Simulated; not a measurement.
# Angle-resolved view of trilayer HfSeS, part 4 of 4

Aim: the bands that angle-resolved photoemission would see on trilayer HfSeS, and the vacuum level.

DFT, PBEsol, plane-wave PAW, default files, scalar-relativistic (the session's first sound run).

So far, gap on the k-mesh (eV): step 3 (relaxation, PBEsol) 0.725; step 4 (layer-resolved bands, DOS and potential, PBEsol) 0.742; step 5 (with spin–orbit coupling, PBEsol spin-orbit) 0.609.

### 6. A slab without images along the normal

This step: DFT, PBEsol, plane-wave PAW, default files, scalar-relativistic.

Cutting the Coulomb interaction along the normal removes the images by another route.

input.yaml

```yaml
crystal:
  lattice:
    - [3.7020407659, 0.0, 0.0]
    - [-1.8510203829, 3.2060613491, 0.0]
    - [0.0, 0.0, 30.538820906]
  atoms:
    - { symbol: Se, position: [0.3333333333, 0.6666666667, 0.7342872456] }
    - { symbol: Hf, position: [0.0, 0.0, 0.682135633] }
    - { symbol: S, position: [0.6666666667, 0.3333333333, 0.6375460022] }
    - { symbol: Se, position: [0.3333333333, 0.6666666667, 0.5482852394] }
    - { symbol: Hf, position: [0.0, 0.0, 0.4962897019] }
    - { symbol: S, position: [0.6666666667, 0.3333333333, 0.4517646985] }
    - { symbol: Se, position: [0.3333333333, 0.6666666667, 0.3625175343] }
    - { symbol: Hf, position: [0.0, 0.0, 0.3103896954] }
    - { symbol: S, position: [0.6666666667, 0.3333333333, 0.2657862158] }
  periodic: [true, true, false]
kpoints:
  mp_grid: { grid: [12, 12, 1] }
scf:
  occupations: { method: fermi_dirac, width: 0.02 }
  n_extra_bands: 12
hamiltonian:
  xc: pbesol
  pseudopotentials: { kind: paw }
output:
  forces: true
  write_potential: true
  volumetric_format: []
  dos:
    projected: true
    de: 0.05
    e_range: [-30, 12]
    method: { smearing: { sigma: 0.12, scheme: gaussian } }
```

Launch:

```
$ dft run input.yaml --threads 4 --pin off --max-ram 14336MiB --backend cpu --events-out ev --progress --plain --runs-dir out
```

Numbers of over 12 decimals in the logs are rounded to 6 here.

What it wrote:

```text
Warning: crystal.periodic: the lattice vector that does not repeat stood 0.000° off the slab's normal, 30.539 Å along it as the deck builds it. The run solves the slab on a vector along the normal, 52.415 Å long, with every atom where it was (on the deck's vector they left 16.23 Å outside them, and the widest stretch free of ions among them is 2.73 Å). A fractional position that the run reports is one of the run's ce [...]
crystal.periodic: the lattice vector that does not repeat stood 0.000° off the slab's normal, 30.539 Å along it as the deck builds it. The run solves the slab on a vector along the normal, 52.415 Å long, with every atom where it was (on the deck's vector they left 16.23 Å outside them, and the widest stretch free of ions among them is 2.73 Å). A fractional position that the run reports is one of the run's cell, which [...]
[...]
Crystal: 9 atoms, lattice volume = 622.111 Å³
Basis set: ecut = 420 eV, 12199 PW (Γ), exchange–correlation on 50×50×720 points (8 copies of the dense FFT grid, shifted against one another)
Bands: 84, of which v1, the nominal top of the filled ones, is band 72 counted from 1 (71 counted from 0)
Symmetry: 6 space group operations
[...]
k-points: 19 of 144 (time reversal used)
[...]
SCF iter   1: F=—  HF=-65734.349400 eV  |F-HF|=—  |Δ(HF+E_count)|=         —  Δρ=2.75e-3  dr2=1.02e-1  ethr=1.77e-3  ⟨swp⟩=11.2  Hψ=8489  notcnv=0  defer=3
[...]
SCF iter  10: F=-65734.329361 eV  HF=-65734.329361 eV  |F-HF|=6.15e-8  |Δ(HF+E_count)|=   2.65e-7  Δρ=2.76e-6  dr2=8.54e-8  ethr=6.94e-11  ⟨swp⟩=24.2  Hψ=18109  notcnv=0
SCF 1 converged in 10 iterations: F = -65734.329361 eV  dr2 = 8.54e-8
[...]
SCF converged after 10 iterations
Free energy (F): -65734.329361 eV
[...]
Internal energy: -65734.329361 eV  (E = F + TS)
E sigma→0 (E₀):  -65734.329361 eV
Fermi energy:    -5.437689 eV
[...]
--- Forces (eV/Å), atoms counted from 1 ---
  atom   1  Se     0.00000000    -0.00000000     0.09827355
  atom   2  Hf     0.00000000     0.00000000     0.05738017
  atom   3  S      0.00000000     0.00000000     0.03094137
  atom   4  Se     0.00000000    -0.00000000     0.01682812
  atom   5  Hf     0.00000000     0.00000000    -0.01750997
  atom   6  S      0.00000000     0.00000000     0.00056605
  atom   7  Se    -0.00000000    -0.00000000    -0.02569800
  atom   8  Hf     0.00000000     0.00000000    -0.09376134
  atom   9  S      0.00000000     0.00000000    -0.06708469
  max |Σ_I F_I| component: 6.47e-5 eV/Å
--- Band table (eV; the first three rows and the last of 19) ---
  k-point 0: bands = [... 68 lower, -5.8840, -5.8840, -5.8003, -5.8003, -4.3159, -4.3159, -4.2801, -4.2801, ... 8 higher]
  k-point 1: bands = [... 68 lower, -6.2543, -6.1160, -6.0183, -5.8992, -4.2892, -4.2406, -4.2075, -4.0435, ... 8 higher]
  k-point 2: bands = [... 68 lower, -6.5235, -6.4546, -6.4156, -6.0261, -4.4437, -4.3924, -4.3668, -3.5057, ... 8 higher]
  k-point 18: bands = [... 68 lower, -7.8562, -7.7394, -7.7316, -7.6790, -3.7084, -3.6126, -3.5463, -3.0391, ... 8 higher]
  ° read free of the cell's end (the report's vacuum.weakly_bound_levels)
```

Elapsed: 46 s, on 4 threads of Arm Neoverse V2, shared host; peak memory 1.8 GiB; 3 min of CPU time.

This step gave:

```
free energy                                                         : -65734.3294 eV
Fermi energy                                                        : -5.438 eV
gap on the k-mesh                                                   : 0.7418 eV
ionisation potential, upper face                                    : 5.832 eV
upper vacuum level less the lowest empty level (Kohn–Sham affinity) : 5.090 eV
ionisation potential, lower face                                    : 5.769 eV
```

Maxima picked by a test of local sharpness, so broad peaks and shoulders can be missing; peaks within 0.45 eV of a curve's cut are left out. Valence peaks, by row:

```
photon energy (eV)  binding energy (eV)  height (% of the maximum within 13 eV)  main shell  its share (%)
              21.2                3.837                                   60.27       Se 4p          42.35
              21.2                2.887                                     100       Hf 5d          43.72
              21.2                1.487                                    81.6       Se 4p          68.34
              40.8                12.24                                     100       Hf 4f          66.53
              40.8                3.837                                   48.07       Hf 5d          66.16
              40.8                2.937                                   93.79       Hf 5d          77.22
              40.8                1.487                                   52.99       Hf 5d          47.75
               150                12.24                                     100       Hf 4f          97.11
               150                2.887                                   4.134        S 3p          74.95
              1487                12.24                                     100       Hf 4f          96.91
              9252                12.24                                     100       Hf 4f          59.84
              9252                3.887                                   10.89       Hf 5d          34.56
              9252                2.887                                   14.93       Hf 5d          57.31
              9252                1.537                                   12.46       Se 4p          59.21
```

From the valence-band maximum. Planar mean, electrostatic potential against z:

```csv
z (Å),"planar mean, electrostatic potential (eV)"
0.0,5.77
2.5,5.77
5.0,5.77
7.5,0.165
10.0,-7.25
12.5,4.58
15.0,-9.63
17.5,1.10
20.0,-7.10
22.5,-2.35
25.0,5.81
27.5,5.83
30.0,5.83
32.5,5.83
35.0,5.83
37.5,5.83
40.0,5.83
42.5,5.77
45.0,5.77
47.5,5.77
50.0,5.77
```

Spectra as before, but with a recipe of its own (widths, and in some runs the light), which changes peak heights and what is resolved: Gaussian 0.3 eV, Lorentzian 0.05 eV plus 0.05 times the binding energy, linear light, analyser at 30°, emission 0° from the normal, Fermi edge at 300 K; some photon energies differ too.

Side by side:

```csv
quantity,this run,base run,difference
"ionisation potential, upper face (eV)",5.8321,5.8325,-4.0e-4
upper vacuum level less the lowest empty level (Kohn–Sham affinity) (eV),5.0903,5.0907,-4.0e-4
gap on the k-mesh (eV),0.74177,0.74178,-6.6e-6
```

The ionisation potential, upper vacuum level less the lowest empty level (Kohn–Sham affinity) and gap on the k-mesh move by 0.00 eV at most against the base run, so this change doesn't matter for them.

### 7. Constant-energy maps

Analysers record intensity over the zone at fixed energy, so the same weights are taken on a square grid of wave vectors.

input.yaml, as its differences from that of step 6:

```diff
@@ -15,3 +15,2 @@
     - { symbol: S, position: [0.6666666667, 0.3333333333, 0.2657862158] }
-  periodic: [true, true, false]
 kpoints:
@@ -28,6 +27,21 @@
   volumetric_format: []
-  dos:
-    projected: true
-    de: 0.05
-    e_range: [-30, 12]
-    method: { smearing: { sigma: 0.12, scheme: gaussian } }
+  eigenstates:
+    kpoints:
+      - [0.2841243, -0.2620287, 0.0]
+      - [0.3437806, -0.2918568, 0.0]
+      - [0.4034369, -0.321685, 0.0]
+      - [0.4630932, -0.3515131, 0.0]
+      - [-0.4772505, -0.3813413, 0.0]
+      - [-0.4175941, -0.4111694, 0.0]
+      # [... 162 more points ...]
+      - [-0.0596563, 0.0298282, 0.0]
+      - [0.0, 0.0, 0.0]
+    e_range: [-3.0, 1.5]
+    unfold:
+      supercell_matrix: [[1, 0, 0], [0, 1, 0], [0, 0, 1]]
+      layers:
+        axis: 3
+        edges: [0.134805, 0.340105, 0.42559, 0.574483, 0.659841, 0.865268]
+efield:
+  axis: 3
+  dipole_correction: true
```

What it wrote:

```text
[...]
Crystal: 9 atoms, lattice volume = 362.464 Å³
Basis set: ecut = 420 eV, 7099 PW (Γ), exchange–correlation on 50×50×432 points (8 copies of the dense FFT grid, shifted against one another)
Bands: 84, of which v1, the nominal top of the filled ones, is band 72 counted from 1 (71 counted from 0)
Symmetry: 6 space group operations
[...]
k-points: 19 of 144 (time reversal used)
[...]
SCF iter   1: F=—  HF=-65734.347889 eV  |F-HF|=—  |Δ(HF+E_count)|=         —  Δρ=3.54e-3  dr2=9.66e-2  ethr=1.77e-3  p=-0.009 e·Å  D=-4.36e-3 V/Å  ΔV_dip=0.13 eV  dr2_dipole=6.45e-4  V_vac-E_F(+/−)=5.51/5.38 eV  ⟨swp⟩=7.3  Hψ=5694  notcnv=0  defer=4
[...]
SCF iter   9: F=-65734.329350 eV  HF=-65734.329350 eV  |F-HF|=2.93e-8  |Δ(HF+E_count)|=   3.45e-7  Δρ=2.51e-6  dr2=5.24e-8  ethr=6.94e-11  p=-0.004 e·Å  D=-2.09e-3 V/Å  ΔV_dip=0.06 eV  dr2_dipole=2.31e-9  V_vac-E_F(+/−)=5.47/5.41 eV  ⟨swp⟩=17.6  Hψ=13466  notcnv=0
SCF 1 converged in 9 iterations: F = -65734.329350 eV  dr2 = 5.24e-8
[...]
SCF converged after 9 iterations
Free energy (F): -65734.329350 eV
[...]
Internal energy: -65734.329350 eV  (E = F + TS)
E sigma→0 (E₀):  -65734.329350 eV
Fermi energy:    3.797976 eV
Dipole field:    D = -0.002141 V/Å  (p = -0.004290 e·Å, saw-weighted, corrected)
Work function:   Φ+ = 5.4702 eV   Φ− = 5.4048 eV
[...]
--- Forces (eV/Å), atoms counted from 1 ---
  atom   1  Se     0.00000000    -0.00000000     0.09828759
  atom   2  Hf     0.00000000     0.00000000     0.05739847
  atom   3  S      0.00000000     0.00000000     0.03090015
  atom   4  Se     0.00000000    -0.00000000     0.01681410
  atom   5  Hf    -0.00000000     0.00000000    -0.01750329
  atom   6  S     -0.00000000     0.00000000     0.00056646
  atom   7  Se     0.00000000    -0.00000000    -0.02552165
  atom   8  Hf     0.00000000     0.00000000    -0.09399229
  atom   9  S      0.00000000     0.00000000    -0.06693890
  max |Σ_I F_I| component: 1.06e-5 eV/Å
--- Band table (eV; the first three rows and the last of 19) ---
  k-point 0: bands = [... 68 lower, 3.3517, 3.3517, 3.4353, 3.4353, 4.9198, 4.9198, 4.9557, 4.9557, ... 8 higher]
  k-point 1: bands = [... 68 lower, 2.9813, 3.1197, 3.2174, 3.3365, 4.9465, 4.9952, 5.0281, 5.1922, ... 8 higher]
  k-point 2: bands = [... 68 lower, 2.7122, 2.7811, 2.8201, 3.2096, 4.7920, 4.8433, 4.8689, 5.7299, ... 8 higher]
  k-point 18: bands = [... 68 lower, 1.3795, 1.4962, 1.5040, 1.5567, 5.5273, 5.6231, 5.6894, 6.1966, ... 8 higher]
```

It took 3.1 min on 4 threads; peak memory 2.7 GiB; 12 min of CPU time.

This step gave:

```
free energy                                                         : -65734.3293 eV
Fermi energy                                                        : 3.798 eV
upper vacuum level less the lowest empty level (Kohn–Sham affinity) : 5.091 eV
```

A(k, E = -0.30 eV), top over kx and ky. Zero: valence-band maximum; centre [0, 0, 0]; axes [1, 0, 0], [0, 1, 0].

Ten even steps from '_' (0.01 eV⁻¹) to '@' (3.37 eV⁻¹):
```
__________________________________________________
__________________________________________________
__________________________________________________
__________________________________________________
__________________________________________________
__________________________________________________
__________________________________________________
__________________________________________________
______________________......______________________
____________________--......--____________________
__________________--__..##..__--__________________
________________....::**%%**::....________________
________________..__--@@..@@--__..________________
________________....::**%%**::....________________
__________________--__..##..__--__________________
____________________--......--____________________
______________________......______________________
__________________________________________________
__________________________________________________
__________________________________________________
__________________________________________________
__________________________________________________
__________________________________________________
__________________________________________________
__________________________________________________
```
Columns: kx (Å⁻¹) from -1.22 to 1.22; rows upwards: ky (Å⁻¹) from -1.22 to 1.22.

A(k, E = -0.80 eV), top over kx and ky. Zero: valence-band maximum; centre [0, 0, 0]; axes [1, 0, 0], [0, 1, 0].

Ten even steps from '_' (0.02 eV⁻¹) to '@' (2.98 eV⁻¹):
```
....__________________________________________....
##::__________________________________________::##
::++__________________________________________++::
--++__________________________________________++--
==..__________________________________________..==
..::__________________..::..__________________::..
..--________________--......--________________--..
..______________..--==========--..______________..
____________..--..++..::@@::..++..--..____________
____________==..==::::@@==@@::::==..==____________
____________--..**@@==::==::==@@**..--____________
____________==##::++....__....++::##==____________
____________..==..@@++______++@@..==..____________
____________==##::++....__....++::##==____________
____________--..**@@==::==::==@@**..--____________
____________==..==::::@@==@@::::==..==____________
____________..--..++..::@@::..++..--..____________
..______________..--==========--..______________..
..--________________--......--________________--..
..::__________________..::..__________________::..
==..__________________________________________..==
--++__________________________________________++--
::++__________________________________________++::
##::__________________________________________::##
....__________________________________________....
```
Columns: kx (Å⁻¹) from -1.22 to 1.22; rows upwards: ky (Å⁻¹) from -1.22 to 1.22.

Levels are drawn here with a half width of 0.05 eV, so heights of A(k,E) don't compare between steps with other widths.

In the map at -0.30 eV the intensity peaks 0.10 Å⁻¹ from the map's centre (the map runs past the first zone), and 3 % of the points pass 30 % of that peak; the grid step of 0.10 Å⁻¹ is coarse against sharp contours.

### 8. Outcome

| Item | Value |
| --- | --- |
| ionisation potential | 5.83 eV (upper face; lower face 5.77 eV) |
| electron affinity (Kohn–Sham) | 5.09 eV (slab's lowest empty level against the upper vacuum) |
| Hf 5d centre of the filled part above −10 eV, from the plotted curve, middle | -2.95 eV |

In words: The valence top of trilayer HfSeS lies 5.83 eV (upper face; lower face 5.77 eV) below the vacuum and the lowest empty level 5.09 eV below the vacuum of the upper face without spin–orbit coupling (5.68 and 5.07 eV with it). The gap on the path is indirect, from Γ to M; with spin–orbit coupling it is indirect, from Γ to M, 0.61 eV. At 21.2 eV the valence spectrum has its highest listed peaks within 10.4 eV at 1.5 eV (Se 4p), 2.9 eV (mixed, Hf 5d leading) and 3.8 eV (mixed, Se 4p leading). At 1486.7 eV the valence spectrum has its highest listed peak within 13 eV at 12.2 eV (Hf 4f). The shell named is the one with most of the intensity, cross sections included, not always the one with most states there. In the main run, from 1486.7 eV towards hard X-rays the Se 4s share grows by 11 points, as its cross section falls more slowly with photon energy than those of the shells it gains on. With spin-orbit coupling on, the ionisation potential moves from 5.83 to 5.68 eV. With Coulomb interaction cut along the normal, the ionisation potential stays within 0.02 eV. The structure comes from a computed Materials Project entry, not from a measurement. The in-plane lattice is the parent's, not this functional's own, and band edges are sensitive to such strain. Semilocal functionals put filled localised shells such as Hf 4f too near the top of the filled states. The affinity uses the Kohn–Sham gap, which is too small, so the true affinity is lower and the true ionisation potential usually higher.

[Logs are printed without paths, hosts, clocks, repeated set-up lines and the standing remarks that a program may print on its own settings, such as how far it seeks lower states.]

[Hosts, paths, dates, database ids (printed as entryN), source tags and the programs' standing remarks are cut or masked in the printed files.]

[Maps of the electrostatic potential energy from the program leave out the sawtooth potential of an applied field or a dipole correction, so their vacuum need not be flat; work functions include it.]
